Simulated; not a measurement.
# Levels of theory for the phonons of LuAs (Fm-3m), part 2 of 2

Wanted: the same phonon run on LuAs (Fm-3m) at several levels of theory.

DFT PBEsol, scalar-relativistic, plane waves, PAW; PAW set soft_1 (the session's first sound run).

So far. Step 3 (Relaxing to small forces for the phonons): The forces vanish by symmetry and the pressure is 0.006 GPa, within the tolerances set. The cell now holds 22.06 Å³/atom.

## Step 4: Phonons at this level, cutoff 420 eV, level PBEsol, PAW; PAW set soft 1

Phonons at the base level, against which the other rungs are read.

Input file input.yaml:

```yaml
crystal:
  lattice:
    - [0.0, 2.804705731, 2.804705731]
    - [2.804705731, 0.0, 2.804705731]
    - [2.804705731, 2.804705731, 0.0]
  atoms:
    - { symbol: Lu, position: [0.5, 0.5, 0.5] }
    - { symbol: As, position: [0.0, 0.0, 0.0] }
kpoints:
  mp_grid: { grid: [12, 12, 12] }
hamiltonian:
  xc: pbesol
  pseudopotentials: { kind: paw, paw: { folder: soft_1 }, xc_functional: pbe }
scf:
  occupations: { method: methfessel_paxton, width: 0.2 }
output:
  eigenvalues: true
phonons:
  method: dfpt
```

The run is started by

```console
$ dft run input.yaml --threads 8 --pin off --max-ram 16384MiB --backend cpu --events-out ev --progress --plain --runs-dir out
```

Numbers of over 12 decimals in the logs are rounded to 6 here.

The program printed:

```text
[...]
Crystal: 2 atoms, lattice volume = 44.126 Å³
Basis set: ecut = 420 eV, 869 PW (Γ), exchange–correlation on 54×54×54 points (8 copies of the dense FFT grid, shifted against one another)
Bands: 24, of which v1, the nominal top of the filled ones, is band 20 counted from 1 (19 counted from 0)
Symmetry: 48 space group operations
k-points: 163 of 1728 (irreducible under 8 space group operations, time reversal used)
[...]
SCF iter   1: F=—  HF=-19428.704318 eV  |F-HF|=—  |Δ(HF+E_count)|=         —  Δρ=6.10e-2  dr2=1.75e0  ethr=3.10e-3  ⟨swp⟩=5.4  Hψ=18887  notcnv=0
[...]
SCF iter  11: F=-19428.068117 eV  HF=-19428.068117 eV  |F-HF|=7.28e-12  |Δ(HF+E_count)|=    0.00e0  S|Δr|=    0.00e0  Δρ=3.04e-8  dr2=8.07e-14  ethr=1.00e-12  ⟨swp⟩=7.5  Hψ=23935  notcnv=0
SCF 1 converged in 11 iterations: F = -19428.068117 eV  dr2 = 8.07e-14
[...]
DFPT response loops at Γ: preconditioner auto → Kerker (q_TF=auto, 2.684 Å⁻¹) (partly filled bands, converged f_vac=0.000); β = 1.00, the filter's whole step (`scf.mixing.beta` (0.50) is not read by the response loops under this deck's `scf.mixing.preconditioner`; to damp them name `kerker` or `kerker_dos`, under which they read `scf.mixing.beta`, and type it under 1.00, their step now; both keys bind the ground state too); Broyden in place of MSR1
SCF converged after 11 iterations
[...]
Free energy (F): -19428.068117 eV
[...]
Internal energy: -19428.068885 eV  (E = F + TS)
E sigma→0 (E₀):  -19428.068309 eV
Entropy (-TS):   0.000768 eV (0.384 meV/atom)
Fermi energy:    13.633460 eV
Step filling:    the computed levels leave a gap of 0.0000 eV = 0.0 smearing widths at the electron count; against every level under it full and every level over it empty, smearing changes F+E_penalty+E_count by -0.091 meV and its σ→0 estimate by -0.283 meV
[...]
--- Band table (eV; the first three rows and the last of 163) ---
  k-point 0: bands = [... 16 lower, 8.9892, 14.3702, 14.3702, 14.3702, 15.1299, 15.1299, 15.1299, 16.0972]
  k-point 1: bands = [... 16 lower, 8.9893, 13.4377, 13.8399, 13.8399, 15.3305, 15.3305, 15.4538, 16.6826]
  k-point 2: bands = [... 16 lower, 8.9896, 12.0780, 13.0636, 13.0636, 15.6301, 15.6935, 15.6935, 17.8466]
  k-point 162: bands = [... 16 lower, 8.9889, 10.8132, 10.8132, 10.8870, 16.7391, 16.7391, 17.1182, 18.8900]
--- Phonons (Γ-DFPT): 2 representative perturbations + reference, on 163 of 1728 k-points (Σ response iterations 7) ---
  k mesh reduced under 8 symmetry operations, with k and −k counted as one. Each operation leaves every solved perturbation unchanged. A smaller set is not used because it would not reduce the number of displacements times k-points to solve
  ASR residual: 1.075e-5 → 0.000e0 eV/Å²; symmetrization residual: 7.350e-6 eV/Å²
  ASR residual per site (eV/Å²): 1.07e-5 7.24e-6
  Γ frequencies (cm⁻¹): 0.00 0.00 0.00 175.60 175.60 175.60
  non-analytic LO–TO correction: not included (Born effective charges unavailable; polar crystals: no LO–TO splitting at Γ)
```

Run time: 10 s. Hardware: 8 threads of Arm Neoverse V1, shared host; peak memory 0.84 GiB; 70 s of CPU time.

In the SCF lines HF is the Harris–Foulkes energy and dr2 the Hartree energy of the density residual, in eV; the loop may stop once dr2 is under the threshold and the program's other checks hold. Hψ counts applications of the Hamiltonian.

This step gave:

```
sum-rule residual before enforcement                    : 1.07e-5 eV/Å²
point group                                             : m-3m
highest optical mode at the zone centre (no LO-TO term) : 175.6 cm⁻¹
lowest optical zone-centre mode                         : 175.6 cm⁻¹
```

Patterns of degenerate modes are one choice out of their space. Modes at Γ, with each element's share of the kinetic energy:

| mode | frequency (cm⁻¹) | symmetry | Lu % | As % |
| --- | --- | --- | --- | --- |
| 1 | 0.0 | acoustic | 70 | 30 |
| 2 | 0.0 | acoustic | 70 | 30 |
| 3 | 0.0 | acoustic | 70 | 30 |
| 4 | 175.6 | T1u | 30 | 70 |
| 5 | 175.6 | T1u | 30 | 70 |
| 6 | 175.6 | T1u | 30 | 70 |

Displacements in mode 6 (175.6 cm⁻¹), the largest set to 1:
```
Lu1 -0.43  0.00  0.00
As2  1.00  0.00  0.00
```

Acoustic zeros apart, the lowest mode solved is real, 176 cm⁻¹.

## Step 5: Relaxation at the next level, cutoff 420 eV, level LDA, PAW; PAW set soft 1

LDA is the simplest rung. It overbinds, so a smaller cell is to be expected. The cell is relaxed at this level first, starting from the base cell; the level goes from PBEsol, PAW; PAW set soft_1 to LDA, PAW; PAW set soft_1.

This step: DFT LDA, scalar-relativistic, plane waves, PAW; PAW set soft_1.

input.yaml, the sections that differ from step 4:

```yaml
hamiltonian:
  xc: lda
  pseudopotentials: { kind: paw, paw: { folder: soft_1 }, xc_functional: pbe }
output:
  forces: true
  stress: true
  eigenvalues: true
relax:
  adjacent_minimum: "off"
  f_tol: 0.001
  max_steps: 60
  cell: { stress_tol: 0.01 }
# crystal, kpoints, scf: as in step 4
# phonons: removed
```

The program printed:

```text
[...]
Crystal: 2 atoms, lattice volume = 44.126 Å³
Basis set: ecut = 420 eV, 869 PW (Γ)
Bands: 24, of which v1, the nominal top of the filled ones, is band 20 counted from 1 (19 counted from 0)
Symmetry: 48 space group operations
[...]
k-points: 72 of 1728
[...]
k-point 71: bands = [... 16 lower, 9.3727, 11.1780, 11.1780, 11.2125, 17.1285, 17.1285, 17.5716, 19.2903]
--- Relaxed structure (4 steps of the walk, 3 accepted, 1 SCFs on fresh bases) ---
[...]
cell:  # Å, volume = 42.6668 Å³
    - [0, 2.773449, 2.773449]
    - [2.773449, 0, 2.773449]
    - [2.773449, 2.773449, 0]
  atoms:
    - { symbol: Lu, position: [0.5, 0.5, 0.5] }
    - { symbol: As, position: [0, 0, 0] }
[key lines of the parts left out:]
SCF converged after 7 iterations
Free energy (F): -19270.164423 eV
Fermi energy:    13.972005 eV
P = ⅓ Tr σ = 0.0029 GPa (0.029 kbar)
```

Elapsed: 4.9 s, on 8 threads; peak memory 0.46 GiB.

Relaxation path:

| step | energy less that of the first step (eV) | largest force component (eV/Å) | pressure (GPa) | volume (Å³) |
| --- | --- | --- | --- | --- |
| 1 | 0.0000 | 0.0000 | -2.91 | 44.13 |
| 2 | 0.0087 | 0.0000 | 4.31 | 40.88 |
| 3 | -0.0139 | 0.0000 | -0.19 | 42.76 |
| 4 | -0.0140 | 0.0000 | 0.01 | 42.67 |
| 5* | -0.0136 | 0.0000 | 0.00 | 42.67 |

Relaxation steps marked * repeat the geometry before them on a plane-wave basis chosen anew for their cell, so energy and pressure can jump there. Relaxation step 2 was tried and not accepted.

Forces are held to the 48 operations that the run works with; a distortion that breaks them can't arise in this run.

| conventional cell, symmetrised | before | after | change |
| --- | --- | --- | --- |
| a (Å) | 5.609 | 5.547 | -1.1 % |
| b (Å) | 5.609 | 5.547 | -1.1 % |
| c (Å) | 5.609 | 5.547 | -1.1 % |
| volume (Å³/atom) | 22.06 | 21.33 | -3.3 % |

The relaxed structure:

```xyz
2
Lattice="0.0000 2.7734 2.7734 2.7734 0.0000 2.7734 2.7734 2.7734 0.0000" Properties=species:S:1:pos:R:3 pbc="T T T"
Lu    2.7734    2.7734    2.7734
As    0.0000    0.0000    0.0000
```

This step gave:

```yaml
pressure: 0.002939 GPa
volume_per_atom: 21.33 Å³
```

The volume is 21.33 Å³/atom, -3.3 % against the base level.

## Step 6: Phonons at this level, cutoff 420 eV, level LDA, PAW; PAW set soft 1

Phonons at this level's own cell.

input.yaml, the sections that differ from step 5:

```yaml
crystal:
  lattice:
    - [0.0, 2.7734485174, 2.7734485174]
    - [2.7734485174, 0.0, 2.7734485174]
    - [2.7734485174, 2.7734485174, 0.0]
  atoms:
    - { symbol: Lu, position: [0.5, 0.5, 0.5] }
    - { symbol: As, position: [0.0, 0.0, 0.0] }
output:
  eigenvalues: true
phonons:
  method: dfpt
# kpoints, hamiltonian, scf: as in step 5
# relax: removed
```

The program printed:

```text
[...]
Crystal: 2 atoms, lattice volume = 42.667 Å³
Basis set: ecut = 420 eV, 869 PW (Γ), exchange–correlation on 54×54×54 points (8 copies of the dense FFT grid, shifted against one another)
Bands: 24, of which v1, the nominal top of the filled ones, is band 20 counted from 1 (19 counted from 0)
Symmetry: 48 space group operations
k-points: 163 of 1728 (irreducible under 8 space group operations, time reversal used)
[...]
k-point 2: bands = [... 16 lower, 9.3742, 12.4516, 13.4194, 13.4194, 16.0133, 16.0235, 16.0235, 18.3098]
  k-point 162: bands = [... 16 lower, 9.3727, 11.1780, 11.1780, 11.2125, 17.1285, 17.1285, 17.5716, 19.2903]
[...]
ASR residual: 2.096e-5 → 0.000e0 eV/Å²; symmetrization residual: 3.884e-6 eV/Å²
  ASR residual per site (eV/Å²): 2.10e-5 6.45e-6
  Γ frequencies (cm⁻¹): 0.00 0.00 0.00 181.37 181.37 181.37
[...]
[key lines of the parts left out:]
SCF converged after 13 iterations
Free energy (F): -19270.164424 eV
Fermi energy:    13.972005 eV
```

Wall time 10 s (8 threads); peak memory 0.81 GiB; 68 s of CPU time.

The highest optical mode at the zone centre (no LO-TO term) is 181.4 cm⁻¹, +5.8 cm⁻¹ against the base run, at a volume -3.3 % from the base.

## Step 7: Relaxation at the next level, cutoff 500 eV, level r2SCAN, PAW; PAW set soft 1

The meta-GGA r2SCAN uses the kinetic energy density and often gives cells nearer experiment than a GGA. The cell is relaxed at this level first, starting from the base cell; the level goes from PBEsol, PAW; PAW set soft_1 to r2SCAN, PAW; PAW set soft_1, with a cutoff of 500 eV.

This step: DFT r2SCAN, scalar-relativistic, plane waves, PAW; PAW set soft_1.

Input file input.yaml:

```yaml
crystal:
  lattice:
    - [0.0, 2.804705731, 2.804705731]
    - [2.804705731, 0.0, 2.804705731]
    - [2.804705731, 2.804705731, 0.0]
  atoms:
    - { symbol: Lu, position: [0.5, 0.5, 0.5] }
    - { symbol: As, position: [0.0, 0.0, 0.0] }
kpoints:
  mp_grid: { grid: [12, 12, 12] }
hamiltonian:
  xc: r2scan
  pseudopotentials: { kind: paw, paw: { folder: soft_1 } }
scf:
  occupations: { method: methfessel_paxton, width: 0.2 }
output:
  forces: true
  stress: true
  eigenvalues: true
  write_density: true
  write_potential: true
  elf: true
  volumetric_format: npy
relax:
  adjacent_minimum: "off"
  f_tol: 0.001
  max_steps: 60
  cell: { stress_tol: 0.01 }
```

The program printed:

```text
[...]
Crystal: 2 atoms, lattice volume = 44.126 Å³
Basis set: ecut = 500 eV, 1139 PW (Γ), exchange–correlation on 120×120×120 points (64 copies of the dense FFT grid, shifted against one another)
Bands: 24, of which v1, the nominal top of the filled ones, is band 20 counted from 1 (19 counted from 0)
Symmetry: 48 space group operations
[...]
k-points: 72 of 1728
[...]
k-point 71: bands = [... 16 lower, 8.2491, 10.2321, 10.2321, 10.3247, 16.4904, 16.4904, 16.8821, 18.6238]
--- Relaxed structure (4 steps of the walk, 3 accepted, 1 SCFs on fresh bases) ---
[...]
cell:  # Å, volume = 45.7195 Å³
    - [0, 2.838074, 2.838074]
    - [2.838074, 0, 2.838074]
    - [2.838074, 2.838074, 0]
  atoms:
    - { symbol: Lu, position: [0.5, 0.5, 0.5] }
    - { symbol: As, position: [0, 0, 0] }
[key lines of the parts left out:]
SCF converged after 9 iterations
Free energy (F): -19612.269540 eV
Fermi energy:    13.266057 eV
P = ⅓ Tr σ = -0.0046 GPa (-0.046 kbar)
```

Run time: 10 s. Hardware: 8 threads; peak memory 0.6 GiB; 70 s of CPU time.

Step by step:

| step | energy less that of the first step (eV) | largest force component (eV/Å) | pressure (GPa) | volume (Å³) |
| --- | --- | --- | --- | --- |
| 1 | 0.0000 | 0.0000 | 3.22 | 44.13 |
| 2 | 0.0114 | 0.0000 | -3.67 | 47.91 |
| 3 | -0.0151 | 0.0000 | -0.19 | 45.82 |
| 4 | -0.0152 | 0.0000 | -0.01 | 45.72 |
| 5* | -0.0156 | 0.0000 | 0.00 | 45.72 |

Relaxation steps marked * repeat the geometry before them on a plane-wave basis chosen anew for their cell, so energy and pressure can jump there. Relaxation step 2 was tried and not accepted.

Forces are held to the 48 operations that the run works with; a distortion that breaks them can't arise in this run.

| conventional cell, symmetrised | before | after | change |
| --- | --- | --- | --- |
| a (Å) | 5.609 | 5.676 | +1.2 % |
| b (Å) | 5.609 | 5.676 | +1.2 % |
| c (Å) | 5.609 | 5.676 | +1.2 % |
| volume (Å³/atom) | 22.06 | 22.86 | +3.6 % |

The relaxed structure:

```xyz
2
Lattice="0.0000 2.8381 2.8381 2.8381 0.0000 2.8381 2.8381 2.8381 0.0000" Properties=species:S:1:pos:R:3 pbc="T T T"
Lu    2.8381    2.8381    2.8381
As    0.0000    0.0000    0.0000
```

Numbers from this step:

| Item | Value |
| --- | --- |
| pressure | -0.004556 GPa |
| volume per atom | 22.86 Å³ |

The volume is 22.86 Å³/atom, +3.6 % against the base level.

## Step 8: Phonons at this level, cutoff 500 eV, level r2SCAN, PAW; PAW set soft 1

Phonons at this level's own cell.

input.yaml, the sections that differ from step 7:

```yaml
crystal:
  lattice:
    - [0.0, 2.8380738569, 2.8380738569]
    - [2.8380738569, 0.0, 2.8380738569]
    - [2.8380738569, 2.8380738569, 0.0]
  atoms:
    - { symbol: Lu, position: [0.5, 0.5, 0.5] }
    - { symbol: As, position: [0.0, 0.0, 0.0] }
output:
  eigenvalues: true
phonons:
  method: dfpt
# kpoints, hamiltonian, scf: as in step 7
# relax: removed
```

The program printed:

```text
[...]
Crystal: 2 atoms, lattice volume = 45.719 Å³
Basis set: ecut = 500 eV, 1211 PW (Γ), exchange–correlation on 150×150×150 points (125 copies of the dense FFT grid, shifted against one another)
Bands: 24, of which v1, the nominal top of the filled ones, is band 20 counted from 1 (19 counted from 0)
Symmetry: 48 space group operations
k-points: 163 of 1728 (irreducible under 8 space group operations, time reversal used)
[...]
k-point 2: bands = [... 16 lower, 8.2493, 11.5476, 12.4814, 12.4814, 15.4416, 15.4730, 15.4730, 17.4350]
  k-point 162: bands = [... 16 lower, 8.2491, 10.2321, 10.2321, 10.3247, 16.4904, 16.4904, 16.8821, 18.6238]
[...]
ASR residual: 1.137e-4 → 0.000e0 eV/Å²; symmetrization residual: 3.791e-5 eV/Å²
  ASR residual per site (eV/Å²): 1.14e-4 2.82e-5
  Γ frequencies (cm⁻¹): 0.00 0.00 0.00 165.28 165.28 165.28
[...]
[key lines of the parts left out:]
SCF converged after 12 iterations
Free energy (F): -19612.269541 eV
Fermi energy:    13.266057 eV
```

The job ended after 31 s (8 threads; peak memory 1.6 GiB).

The highest optical mode at the zone centre (no LO-TO term) is 165.3 cm⁻¹, -10.3 cm⁻¹ against the base run, at a volume +3.6 % from the base.

## Step 9: Comparing the runs

Times are for 8 threads of Arm Neoverse V1, shared host. Results by setting:

| no. | level | highest optical mode at the zone centre (no LO-TO term) (cm⁻¹) | volume per atom (Å³) | time | memory (GiB) |
| --- | --- | --- | --- | --- | --- |
| 1 | PBEsol, PAW; PAW set soft_1 | 175.6 | 22.06 | 10 s | 0.84 |
| 2 | LDA, PAW; PAW set soft_1 | 181.4 | 21.33 | 10 s | 0.81 |
| 3 | r2SCAN, PAW; PAW set soft_1 | 165.3 | 22.86 | 31 s | 1.6 |

## Step 10: The ladder

All rungs together, with their cost.

Cost is the CPU time of the rung's last relaxation and its phonon run. Ladder, by row:

| level | volume (Å³/atom) | gap on mesh (eV) | highest optical mode at Γ (cm⁻¹) | lowest solved mode, acoustic zeros apart (cm⁻¹) | highest frequency (cm⁻¹) | zero-point energy (eV/cell) | mean ε∞ | core-minutes |
| --- | --- | --- | --- | --- | --- | --- | --- | --- |
| PBEsol, PAW; PAW set soft_1 | 22.06 | 0 | 175.6 | 175.6 | – | – | – | 1.4 |
| LDA, PAW; PAW set soft_1 | 21.33 | 0 | 181.4 | 181.4 | – | – | – | 1.7 |
| r2SCAN, PAW; PAW set soft_1 | 22.86 | 0 | 165.3 | 165.3 | – | – | – | 5 |

## Step 11: Summary of results

```json
{"highest optical mode at the zone centre (no LO-TO term), PBEsol, PAW; PAW set soft_1": "176 cm⁻¹", "highest optical mode at the zone centre (no LO-TO term), LDA, PAW; PAW set soft_1": "181 cm⁻¹", "highest optical mode at the zone centre (no LO-TO term), r2SCAN, PAW; PAW set soft_1": "165 cm⁻¹"}
```

In words: No cheaper rung comes within 2 % of the dearest one (r2SCAN, PAW; PAW set soft_1, 165 cm⁻¹) in this frequency. Cost alone does not say which rung is right; that takes a measurement or a higher method. Across the rungs the highest optical mode at the zone centre (no LO-TO term) spans 165 cm⁻¹ (r2SCAN, PAW; PAW set soft_1) to 181 cm⁻¹ (LDA, PAW; PAW set soft_1), a spread of 9.2 % of the base value, while the cell spans 21.33 (LDA, PAW; PAW set soft_1) to 22.86 Å³/atom (r2SCAN, PAW; PAW set soft_1). Rung by rung, a larger cell goes with a softer mode, which suggests that volume drives much of the spread. The phonon runs cost from 68 s (LDA, PAW; PAW set soft_1) to 3.8 min (r2SCAN, PAW; PAW set soft_1) of CPU time. With no gap, or one that is small against the smearing, the frequencies hang on the k mesh and the smearing, most of all near Kohn anomalies. Spin-orbit coupling is left out, which can matter for the heavy elements here. The PAW files were made for PBE and serve the other functionals too. These are harmonic frequencies at zero temperature: anharmonic shifts, linewidths and thermal expansion are left out.

[Logs are printed without paths, hosts, clocks, repeated set-up lines and the standing remarks that a program may print on its own settings, such as how far it seeks lower states.]

[Hosts, paths, dates, database ids (printed as entryN), source tags and the programs' standing remarks are cut or masked in the printed files.]
